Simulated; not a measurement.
## GdPd: which magnetic order is lowest

A self-consistent run ends on one state, which hangs on the start. Several orders of GdPd are therefore started and their energies compared.

Method: PBEsol with U = 6 eV on Gd f; plane-wave spin-polarised DFT, collinear, default PAW files, self-consistent single point.

In doubt: couplings from runs with rigid moments are approximate, which bears on exchange couplings and what follows from them.

## Step 1: Set-up

It takes space group Cmcm (No. 63, orthorhombic). Conventional cell: a = 3.736 Å, b = 10.550 Å, c = 4.548 Å, α = 90.00°, β = 90.00°, γ = 90.00°. Nearest to Gd lie 7 Pd at 2.90 to 3.02 Å. Pd has 2 Pd at 2.90 Å and 7 Gd at 2.90 to 3.02 Å nearest. Farther neighbours are not listed.

## Step 2: Start 1: ferro ++

A self-consistent run from these starting moments shows which magnetic state they lead to.

All moments start parallel, the simplest order.

File input.yaml:

```yaml
crystal:
  lattice:
    - [1.868, -5.275, 0.0]
    - [1.868, 5.275, 0.0]
    - [0.0, 0.0, 4.548]
  atoms:
    - { symbol: Gd, position: [0.86, 0.14, 0.25], spin: 7.0 }
    - { symbol: Gd, position: [0.14, 0.86, 0.75], spin: 7.0 }
    - { symbol: Pd, position: [0.585, 0.415, 0.25] }
    - { symbol: Pd, position: [0.415, 0.585, 0.75] }
magnetization:
  spin_polarized: true
kpoints:
  mp_grid: { grid: [12, 12, 10] }
hamiltonian:
  xc: pbesol
  hubbard:
    sites: [{ species: Gd, l: f, u_eff: 6.0 }]
    projectors: ortho-atomic
scf:
  occupations: { method: fermi_dirac, width: 0.1 }
  lower_state_search: "off"
checkpoint:
  write: ground.run
  compress: false
  write_wavefunctions: false
  write_every: 100000
```

On the command line:

```sh
> dft run input.yaml --threads 4 --pin off --max-ram 8192MiB --backend cpu --events-out ev --progress --plain --runs-dir out
```

Numbers of over 12 decimals in the logs are rounded to 6 here.

What it wrote:

```text
Engine: dft, aarch64-unknown-linux-gnu
Pseudopotentials: kind: paw
Pseudopotential: Gd, paw, valence charge 18, recommended cutoff 420 eV (normal), Gd.paw
Pseudopotential: Pd, paw, valence charge 18, recommended cutoff 420 eV (normal), Pd.paw
Functional definition: PBEsol
  exchange = pbesol_x
  correlation = pbesol_c
Crystal: 4 atoms, lattice volume = 89.629 Å³
Basis set: ecut = 420 eV, 1745 PW (Γ)
Bands: 52, of which v1, the nominal top of the filled ones, is band 36 counted from 1 (35 counted from 0)
Symmetry: 8 space group operations
Space group: Cmcm (ITA 63), of the structure as read, at distance tolerance 4.5e-5 Å
Magnetic group: BNS 63.457 (UNI 555), of the structure as read, at distance tolerance 4.5e-5 Å
k-points: 258 of 1440
Non-local potential: Gd, projectors of the file, l = 0: 3, l = 1: 2, l = 2: 2, l = 3: 3
Non-local potential: Pd, projectors of the file, l = 0: 2, l = 1: 2, l = 2: 2, l = 3: 1
PAW form: soft (Blöchl's): semilocal exchange-correlation on the pseudo side does not see the compensation charge
PAW frozen core: Gd, regenerated for the run's functional, and the local potential with it (the file was generated under x = pbe(κ = 0.804, μ = 0.219515), c = pbe(β = 0.066725))
PAW frozen core: Pd, regenerated for the run's functional, and the local potential with it (the file was generated under x = pbe(κ = 0.804, μ = 0.219515), c = pbe(β = 0.066725))
PAW one-centre angular grid: Gd, 590 points (default); XC on 64 Gauss nodes
PAW one-centre angular grid: Pd, 590 points (default); XC on 64 Gauss nodes
Initial density: superposition of atomic densities (chi_scale 0.1, normalization cell, long waves kept (reshape's long-wave potential 0.00 eV rms))
Starting moments: Σ|m| = 14 μB on 2 of 4 sites
Initial wavefunctions: pseudopotential atomic-orbital guess
Functional: x = pbesol(κ = 0.804, μ = 0.123457), c = pbesol(β = 0.046)
SCF iter   1: F=—  HF=-32310.128686 eV  |F-HF|=—  |Δ(HF+E_count)|=         —  Δρ=4.94e-1 (↑3.69e-1 ↓4.94e-1)  dr2=1.10e3  dr2_m=9.57e0  M=7.679 μB ∫|m|=7.789 μB  β_m=0.30  ethr=3.10e-3  ⟨swp⟩=5.8  Hψ=85407  notcnv=0
preconditioner: auto → Kerker (q_TF=auto, 2.631 Å⁻¹)  [metal: Δε(μ)=0.000 eV  Ē_g=10.619 eV  σ=0.100 eV  W_gap=0.00  n_scr=26 (ndim 8)  ℏωp=28.3 eV  f_vac=0.000  D(μ)=27.38/eV (n_scr^D=642)]
spin=Collinear: Kerker preconditioning applied to the charge; magnetization (m = ρ↑ − ρ↓) channel mixes plain (no charge-response kernel on spin).
SCF iter   2: F=—  HF=-32346.119170 eV  |F-HF|=—  |Δ(HF+E_count)|=    3.60e1  Δρ=6.30e-1 (↑6.30e-1 ↓3.61e-1)  dr2=8.01e2  dr2_m=1.90e1  M=4.095 μB ∫|m|=4.126 μB  β_m=0.30  ethr=3.10e-3  ⟨swp⟩=8.9  Hψ=119698  notcnv=0  defer=1890
SCF iter   3: F=—  HF=-32262.079435 eV  |F-HF|=—  |Δ(HF+E_count)|=    8.40e1  Δρ=3.17e-1 (↑2.76e-1 ↓3.17e-1)  dr2=4.83e0  dr2_m=7.15e1  M=14.790 μB ∫|m|=14.928 μB  β_m=1.00  ethr=3.10e-3  ⟨swp⟩=11.3  Hψ=157623  notcnv=1  defer=1898
SCF iter   4: F=—  HF=-32252.491089 eV  |F-HF|=—  |Δ(HF+E_count)|=    9.59e0  Δρ=4.17e-2 (↑1.98e-2 ↓4.17e-2)  dr2=2.10e0  dr2_m=2.71e-1  M=14.899 μB ∫|m|=15.094 μB  β_m=1.00  ethr=3.10e-3  ⟨swp⟩=6.2  Hψ=98153  notcnv=0  defer=385
SCF iter   5: F=—  HF=-32262.272456 eV  |F-HF|=—  |Δ(HF+E_count)|=    9.78e0  Δρ=1.17e-2 (↑1.10e-2 ↓1.17e-2)  dr2=4.18e-1  dr2_m=7.63e-4  M=14.820 μB ∫|m|=15.044 μB  β_m=0.30  ethr=2.92e-3  ⟨swp⟩=3.1  Hψ=57576  notcnv=0  defer=324
Mixer restart at iter 5: flushing history
spin-set hold released at iteration 5 (site moments contracting): the magnetisation degrees of freedom join the quasi-Newton model from the next iteration; the mixer history was flushed
SCF iter   6: F=—  HF=-32267.543514 eV  |F-HF|=—  |Δ(HF+E_count)|=    5.27e0  Δρ=7.24e-3 (↑7.24e-3 ↓6.51e-3)  dr2=1.70e-1  dr2_m=7.02e-4  M=14.785 μB ∫|m|=15.002 μB  β_m=0.65  ethr=5.81e-4  ⟨swp⟩=2.6  Hψ=52855  notcnv=0  defer=275
SCF iter   7: F=—  HF=-32272.321022 eV  |F-HF|=—  |Δ(HF+E_count)|=    4.78e0  Δρ=6.83e-3 (↑6.83e-3 ↓3.28e-3)  dr2=6.48e-2  dr2_m=8.81e-3  M=14.671 μB ∫|m|=14.882 μB  β_m=0.57  ethr=2.36e-4  ⟨swp⟩=3.9  Hψ=61591  notcnv=0  defer=294
SCF iter   8: F=—  HF=-32272.291609 eV  |F-HF|=—  |Δ(HF+E_count)|=   2.94e-2  Δρ=2.03e-3 (↑2.03e-3 ↓1.51e-3)  dr2=8.13e-3  dr2_m=1.43e-3  M=14.676 μB ∫|m|=14.880 μB  β_m=0.78  ethr=9.00e-5  ⟨swp⟩=2.7  Hψ=55032  notcnv=0  defer=309
SCF iter   9: F=—  HF=-32272.290615 eV  |F-HF|=—  |Δ(HF+E_count)|=   9.94e-4  Δρ=6.78e-4 (↑6.31e-4 ↓6.78e-4)  dr2=1.80e-3  dr2_m=9.47e-5  M=14.667 μB ∫|m|=14.869 μB  β_m=0.89  ethr=1.13e-5  ⟨swp⟩=2.5  Hψ=45076  notcnv=0  defer=329
SCF iter  10: F=—  HF=-32272.290380 eV  |F-HF|=—  |Δ(HF+E_count)|=   2.35e-4  Δρ=1.82e-4 (↑1.82e-4 ↓1.76e-4)  dr2=1.68e-4  dr2_m=1.36e-6  M=14.661 μB ∫|m|=14.860 μB  β_m=0.95  ethr=2.50e-6  ⟨swp⟩=2.0  Hψ=41133  notcnv=0  defer=329
SCF iter  11: F=—  HF=-32272.290395 eV  |F-HF|=—  |Δ(HF+E_count)|=   1.50e-5  Δρ=2.67e-4 (↑2.67e-4 ↓2.49e-4)  dr2=3.02e-4  dr2_m=8.32e-7  M=14.660 μB ∫|m|=14.859 μB  β_m=0.78  ethr=2.33e-7  ⟨swp⟩=2.1  Hψ=44796  notcnv=0  defer=329
SCF iter  12: F=—  HF=-32272.290341 eV  |F-HF|=—  |Δ(HF+E_count)|=   5.35e-5  Δρ=2.82e-5 (↑1.98e-5 ↓2.82e-5)  dr2=3.13e-6  dr2_m=1.19e-7  M=14.659 μB ∫|m|=14.857 μB  β_m=0.89  ethr=2.33e-7  ⟨swp⟩=2.0  Hψ=37013  notcnv=0  defer=329
SCF iter  13: F=—  HF=-32272.290342 eV  |F-HF|=—  |Δ(HF+E_count)|=   1.10e-6  Δρ=9.36e-6 (↑6.23e-6 ↓9.36e-6)  dr2=3.79e-7  dr2_m=1.14e-8  M=14.659 μB ∫|m|=14.857 μB  β_m=0.94  ethr=4.35e-9  ⟨swp⟩=2.0  Hψ=41783  notcnv=0  defer=348
SCF iter  14: F=-32272.290342 eV  HF=-32272.290342 eV  |F-HF|=5.79e-9  |Δ(HF+E_count)|=   6.08e-8  Δρ=1.86e-6 (↑1.76e-6 ↓1.86e-6)  dr2=1.55e-8  dr2_m=1.82e-10  M=14.659 μB ∫|m|=14.857 μB  ethr=1.39e-10  ⟨swp⟩=8.2  Hψ=109960  notcnv=0
SCF 1 converged in 14 iterations: F = -32272.290342 eV  dr2 = 1.55e-8
  greatest PAW one-centre occupation: 0.999 electrons in one spin orbital (limit 2), on the Gd atom at site 1 (counted from 0), in its partial waves of l = 0
SCF converged after 14 iterations
Magnetization: 14.6590 μB (43.3295 up, 28.6705 down)
Absolute magnetization: 14.8572 μB (∫|ρ↑−ρ↓|, with the PAW one-centre terms)
Spin contamination: 0.0321 ħ² per cell (⟨S²⟩ above its minimum at these occupations)
Per-site moments (μB) at R_I (Å): [(7.096467, 1.196765625), (7.096467, 1.196765625), (-0.030633, 1.194664), (-0.030633, 1.194664)]
Free energy (F): -32272.290342 eV
Harris-Foulkes:  -32272.290342 eV  (|F-HF|=5.79e-9)
Internal energy: -32272.203319 eV  (E = F + TS)
E sigma→0 (E₀):  -32272.246831 eV
Entropy (-TS):   -0.087023 eV (-21.756 meV/atom)
Fermi energy:    15.829610 eV
--- Per-component energies (eV) ---
  E_band       = -430.844344
  E_kinetic    = 1843.287960
  E_local      = -8250.616142  (includes V_loc(G=0)·N_el)
  E_nonlocal   = 1012.147312
  E_hartree    = 3403.854372
  E_xc         = -802.486351
  E_vxc        = -932.030249  (∫ρ·V_xc dr)
  E_hubbard    = 0.188892  (on-site DFT+U / exact-exchange correction)
  E_vhub       = -41.736566  (the Hubbard potential's part of the band-sum identity)
  E_paw        = -20060.769495  (= ΣΔE_a)
  E_vpaw       = -869.609516  (= ΣTr[D̂ρ^β])
  E_aug_tail   = 0.000393  (compensation charges beyond the density's cutoff)
  E_ewald      = -9419.737650
  E_core_change = 1.927390  (= ΣΔE_core)
  E_smearing   = -0.087023  (= −TS)
  E_closure    = 0.000000  (closes the sum)
  Σ components = -32272.290342   (vs F -32272.290342, Δ=0.00e0)
Occupation matrices written to <dir>
```

The job ended after 61 s (4 threads of Arm Neoverse V2, shared host; peak memory 1.9 GiB).

The column dr2 measures how far the density is from self-consistency, as an energy; F and HF (Harris–Foulkes) agree once it is small.

Site moment by atom:

```tsv
atom	site moment (μB)
Gd1	7.10
Gd2	7.10
Pd3	-0.03
Pd4	-0.03
```

The run ends ferromagnetic, with moments up to 7.10 μB.

## Step 3: Order 2, typed as antiferro +−

Now an order with opposed moments, at the same cutoff and smearing.

Changes to input.yaml since step 2:

```diff
@@ -7,3 +7,3 @@
     - { symbol: Gd, position: [0.86, 0.14, 0.25], spin: 7.0 }
-    - { symbol: Gd, position: [0.14, 0.86, 0.75], spin: 7.0 }
+    - { symbol: Gd, position: [0.14, 0.86, 0.75], spin: -7.0 }
     - { symbol: Pd, position: [0.585, 0.415, 0.25] }
```

What it wrote:

```text
[...]
Crystal: 4 atoms, lattice volume = 89.629 Å³
Basis set: ecut = 420 eV, 1745 PW (Γ)
Bands: 52, of which v1, the nominal top of the filled ones, is band 36 counted from 1 (35 counted from 0)
Symmetry: 4 space group operations
[...]
k-points: 258 of 1440 (time reversal used)
[...]
Starting moments: Σ|m| = 14 μB on 2 of 4 sites
Starting magnetic order: antiferromagnet; an inversion exchanges its spin sublattices: spin-degenerate at every k-point
[...]
SCF iter   1: F=—  HF=-32310.556513 eV  |F-HF|=—  |Δ(HF+E_count)|=         —  Δρ=4.36e-1 (↑4.36e-1 ↓4.36e-1)  dr2=1.10e3  dr2_m=9.23e0  M=0.000 μB ∫|m|=7.730 μB  β_m=0.30  ethr=3.10e-3  ⟨swp⟩=5.6  Hψ=86236  notcnv=0  defer=566
[...]
SCF iter  14: F=-32272.273577 eV  HF=-32272.273577 eV  |F-HF|=9.77e-9  |Δ(HF+E_count)|=   1.72e-7  Δρ=1.80e-6 (↑1.80e-6 ↓1.80e-6)  dr2=1.94e-8  dr2_m=9.09e-11  M=-0.000 μB ∫|m|=14.527 μB  ethr=1.39e-10  ⟨swp⟩=9.0  Hψ=108597  notcnv=0
SCF 1 converged in 14 iterations: F = -32272.273577 eV  dr2 = 1.94e-8
[...]
SCF converged after 14 iterations
Magnetization: -0.0000 μB (36.0000 up, 36.0000 down)
Absolute magnetization: 14.5285 μB (∫|ρ↑−ρ↓|, with the PAW one-centre terms)
[...]
Per-site moments (μB) at R_I (Å): [(7.068993, 1.196765625), (-7.068993, 1.196765625), (0.00615967, 1.194664), (-0.00615967, 1.194664)]
Free energy (F): -32272.273577 eV
[...]
Internal energy: -32272.189443 eV  (E = F + TS)
E sigma→0 (E₀):  -32272.231510 eV
Entropy (-TS):   -0.084134 eV (-21.033 meV/atom)
Fermi energy:    15.810210 eV
[...]
Occupation matrices written to <dir>
```

Run time: 96 s. Hardware: 4 threads; peak memory 2 GiB.

Site moment by atom:

```tsv
atom	site moment (μB)
Gd1	7.07
Gd2	-7.07
Pd3	0.01
Pd4	-0.01
```

The run ends antiferromagnetic, with moments up to 7.07 μB, 4.19 meV an atom above the first run in free energy.

## Step 4: Start 3: antiferro q=(1/2,1/2,0) +−+−

Wavevectors q are in fractions of the reciprocal vectors of the first cell as typed.

The cell is doubled to 8 atoms to hold this order.

input.yaml, the sections that differ from step 3:

```yaml
crystal:
  lattice:
    - [3.736, -10.55, 0.0]
    - [3.736, 0.0, 0.0]
    - [0.0, 0.0, 4.548]
  atoms:
    - { symbol: Gd, position: [0.36, 0.14, 0.25], spin: 7.0 }
    - { symbol: Gd, position: [0.86, 0.14, 0.25], spin: -7.0 }
    - { symbol: Gd, position: [0.64, 0.86, 0.75], spin: 7.0 }
    - { symbol: Gd, position: [0.14, 0.86, 0.75], spin: -7.0 }
    - { symbol: Pd, position: [0.085, 0.415, 0.25] }
    - { symbol: Pd, position: [0.585, 0.415, 0.25] }
    - { symbol: Pd, position: [0.915, 0.585, 0.75] }
    - { symbol: Pd, position: [0.415, 0.585, 0.75] }
kpoints:
  mp_grid: { grid: [6, 12, 10] }
# magnetization, hamiltonian, scf, checkpoint: as in step 3
```

What it wrote:

```text
[...]
Crystal: 8 atoms, lattice volume = 179.259 Å³
Basis set: ecut = 420 eV, 3505 PW (Γ)
Bands: 104, of which v1, the nominal top of the filled ones, is band 72 counted from 1 (71 counted from 0)
[... 1 set-up line left out ...]
[...]
k-points: 150 of 720
[...]
Starting moments: Σ|m| = 28 μB on 4 of 8 sites
[...]
Per-site moments (μB) at R_I (Å): [(7.075747, 1.196765625), (-7.075751, 1.196765625), (7.075747, 1.196766), (-7.075751, 1.196765625), (0.025611, 1.194664), (-0.025611, 1.194664), (0.025611, 1.194664), (-0.025611, 1.194664)]
Free energy (F): -64544.555368 eV
[...]
Internal energy: -64544.387872 eV  (E = F + TS)
E sigma→0 (E₀):  -64544.471620 eV
Entropy (-TS):   -0.167496 eV (-20.937 meV/atom)
Fermi energy:    15.816641 eV
[...]
Occupation matrices written to <dir>
[key lines of the parts left out:]
SCF converged after 18 iterations
Magnetization: -0.0000 μB (72.0000 up, 72.0000 down)
```

Wall time 3.7 min (4 threads); peak memory 4.2 GiB.

Site moment by atom:

```tsv
atom	site moment (μB)
Gd1	7.08
Gd2	-7.08
Gd3	7.08
Gd4	-7.08
Pd5	0.03
Pd6	-0.03
Pd7	0.03
Pd8	-0.03
```

The run ends antiferromagnetic, with moments up to 7.08 μB, 3.16 meV an atom above the first run in free energy.

## Step 5: Order 4, typed as antiferro q=(0,0,1/2) +−+−

The density is converged from the given moments; the state reached depends on that start.

This order needs a doubled cell of 8 atoms.

This run holds the same structure in another cell (a 11.192 → 5.596 Å, b 3.736 → 5.596 Å, c 4.548 → 9.096 Å, γ 70.5 → 141.0°).

input.yaml, the sections that differ from step 4:

```yaml
crystal:
  lattice:
    - [1.868, -5.275, 0.0]
    - [1.868, 5.275, 0.0]
    - [0.0, 0.0, 9.096]
  atoms:
    - { symbol: Gd, position: [0.86, 0.14, 0.125], spin: 7.0 }
    - { symbol: Gd, position: [0.86, 0.14, 0.625], spin: -7.0 }
    - { symbol: Gd, position: [0.14, 0.86, 0.375], spin: 7.0 }
    - { symbol: Gd, position: [0.14, 0.86, 0.875], spin: -7.0 }
    - { symbol: Pd, position: [0.585, 0.415, 0.125] }
    - { symbol: Pd, position: [0.585, 0.415, 0.625] }
    - { symbol: Pd, position: [0.415, 0.585, 0.375] }
    - { symbol: Pd, position: [0.415, 0.585, 0.875] }
kpoints:
  mp_grid: { grid: [12, 12, 5] }
# magnetization, hamiltonian, scf, checkpoint: as in step 4
```

What it wrote:

```text
[...]
Crystal: 8 atoms, lattice volume = 179.259 Å³
Basis set: ecut = 420 eV, 3513 PW (Γ)
Bands: 104, of which v1, the nominal top of the filled ones, is band 72 counted from 1 (71 counted from 0)
[... 1 set-up line left out ...]
[...]
k-points: 199 of 720
[...]
Starting moments: Σ|m| = 28 μB on 4 of 8 sites
[...]
Per-site moments (μB) at R_I (Å): [(7.069410, 1.196765625), (-7.069410, 1.196765625), (7.069410, 1.196765625), (-7.069410, 1.196765625), (-0.011264, 1.194664), (0.011264, 1.194664), (-0.011264, 1.194664), (0.011264, 1.194664)]
Free energy (F): -64544.546597 eV
[...]
Internal energy: -64544.377871 eV  (E = F + TS)
E sigma→0 (E₀):  -64544.462234 eV
Entropy (-TS):   -0.168726 eV (-21.091 meV/atom)
Fermi energy:    15.825158 eV
[...]
Occupation matrices written to <dir>
[key lines of the parts left out:]
SCF converged after 14 iterations
Magnetization: 0.0000 μB (72.0000 up, 72.0000 down)
```

Wall time 89 s (4 threads); peak memory 4.9 GiB; 5.9 min of CPU time.

The run ends antiferromagnetic, with moments up to 7.07 μB, 4.26 meV an atom above the first run in free energy.

## Step 6: Order 5, typed as antiferro q=(0,1/2,0) +−−+

The cell is doubled to 8 atoms to hold this order.

This run holds the same structure in another cell (b 5.596 → 11.192 Å, c 9.096 → 4.548 Å).

input.yaml, the sections that differ from step 5:

```yaml
crystal:
  lattice:
    - [1.868, -5.275, 0.0]
    - [3.736, 10.55, 0.0]
    - [0.0, 0.0, 4.548]
  atoms:
    - { symbol: Gd, position: [0.86, 0.07, 0.25], spin: 7.0 }
    - { symbol: Gd, position: [0.86, 0.57, 0.25], spin: -7.0 }
    - { symbol: Gd, position: [0.14, 0.43, 0.75], spin: -7.0 }
    - { symbol: Gd, position: [0.14, 0.93, 0.75], spin: 7.0 }
    - { symbol: Pd, position: [0.585, 0.2075, 0.25] }
    - { symbol: Pd, position: [0.585, 0.7075, 0.25] }
    - { symbol: Pd, position: [0.415, 0.2925, 0.75] }
    - { symbol: Pd, position: [0.415, 0.7925, 0.75] }
kpoints:
  mp_grid: { grid: [12, 6, 10] }
# magnetization, hamiltonian, scf, checkpoint: as in step 5
```

What it wrote:

```text
[...]
Crystal: 8 atoms, lattice volume = 179.259 Å³
Basis set: ecut = 420 eV, 3497 PW (Γ)
Bands: 104, of which v1, the nominal top of the filled ones, is band 72 counted from 1 (71 counted from 0)
[... 1 set-up line left out ...]
[...]
k-points: 228 of 720
[...]
Starting moments: Σ|m| = 28 μB on 4 of 8 sites
[...]
Per-site moments (μB) at R_I (Å): [(7.066905, 1.196765625), (-7.066907, 1.196766), (-7.066907, 1.196765625), (7.066905, 1.196766), (-0.00851441, 1.194664), (0.00851429, 1.194664), (0.00851429, 1.194664), (-0.00851441, 1.194664)]
Free energy (F): -64544.542546 eV
[...]
Internal energy: -64544.374175 eV  (E = F + TS)
E sigma→0 (E₀):  -64544.458361 eV
Entropy (-TS):   -0.168371 eV (-21.046 meV/atom)
Fermi energy:    15.822651 eV
[...]
Occupation matrices written to <dir>
[key lines of the parts left out:]
SCF converged after 14 iterations
Magnetization: -0.0000 μB (72.0000 up, 72.0000 down)
```

Run time: 3.5 min. Hardware: 4 threads; peak memory 6 GiB; 14 min of CPU time.

The run ends antiferromagnetic, with moments up to 7.07 μB, 4.77 meV an atom above the first run in free energy.

## Step 7: The states side by side

Lowest of the starts tried; no proof of the ground state. Ranking, by row:

```tsv
typed order	final state	order kept	energy over the lowest (meV an atom)	energy (meV a magnetic atom)	largest moment (μB)	net moment (μB a cell)	atoms
ferro ++	ferromagnetic	yes	0	0	7.096	14.66	4
antiferro q=(1/2,1/2,0) +-+-	antiferromagnetic	yes	3.165	6.329	7.076	0	8
antiferro +-	antiferromagnetic	yes	4.191	8.383	7.069	0	4
antiferro q=(0,0,1/2) +-+-	antiferromagnetic	yes	4.261	8.522	7.069	0	8
antiferro q=(0,1/2,0) +--+	antiferromagnetic	yes	4.767	9.535	7.067	0	8
```

## Step 8: Against a Heisenberg model

Couplings from a run on the lowest state (rigid moments), for some of the shells:

```tsv
pair	distance (Å)	mean J (meV)	range within the shell (meV)
Gd–Gd	3.73	-0.303	0
Gd–Gd	3.74	0.127	0
Gd–Gd	3.75	0.898	0
Gd–Gd	4.55	0.0103	0
Gd–Gd	5.28	0.536	0
Gd–Gd	5.60	0.256	0
Gd–Gd	5.89	0.213	0
Gd–Gd	6.48	-0.0779	0
Gd–Gd	7.21	0.138	0
Gd–Gd	7.43	0.332	0
```

With E = −Σ J e·e over ordered pairs, summed pair by pair out to 11.81 Å, the orders cost (meV a magnetic atom):

```tsv
typed order	self-consistent	from the couplings
ferro ++	0.0	0.0
antiferro q=(1/2,1/2,0) +-+-	6.3	9.6
antiferro +-	8.4	11.1
antiferro q=(0,0,1/2) +-+-	8.5	9.8
antiferro q=(0,1/2,0) +--+	9.5	12.2
```

## Step 9: Summary of results

```yaml
lowest_state_found: ferromagnetic (typed ferro ++)
largest_site_moment_in_that_state: 7.10 μB
net_moment_a_cell_in_that_state: 14.7 μB
next_state: antiferromagnetic, 6.33 meV a magnetic atom higher
```

Of the runs that finished, the ferromagnetic state from the start «ferro ++» lies lowest, with moments up to 7.10 μB, 6.3 meV a magnetic atom below the next, an antiferromagnetic state. The moments on Gd change by no more than 1 % between the orders, so they keep their size. The couplings rank the orders otherwise than the self-consistent runs; why was not tested.

Caveats: Only free energies at a smearing of 0.1 eV are compared; with states at the Fermi level the differences shift at zero width. Only the starts of this study were tried; further patterns, canted and longer-period orders are not in the ranking. The cell is a database entry; whether it is the phase that this substance takes at low temperature was not checked, so the results belong to this structure alone. The program's own search for lower states was off in the run that this rests on. The 4f shell is half filled, so it carries no orbital moment to first order.

[Logs and program files are shortened in this print: banners, set-up blocks, solver, clock and traceback lines can be left out without a mark of their own.]

[Logs are printed without paths, hosts, clocks, repeated set-up lines and the standing remarks that a program may print on its own settings, such as how far it seeks lower states.]

[Hosts, paths, dates, database ids (printed as entryN), source tags and the programs' standing remarks are cut or masked in the printed files.]

[Where a cell is said to come from a database of computed structures, the database is the Materials Project.]
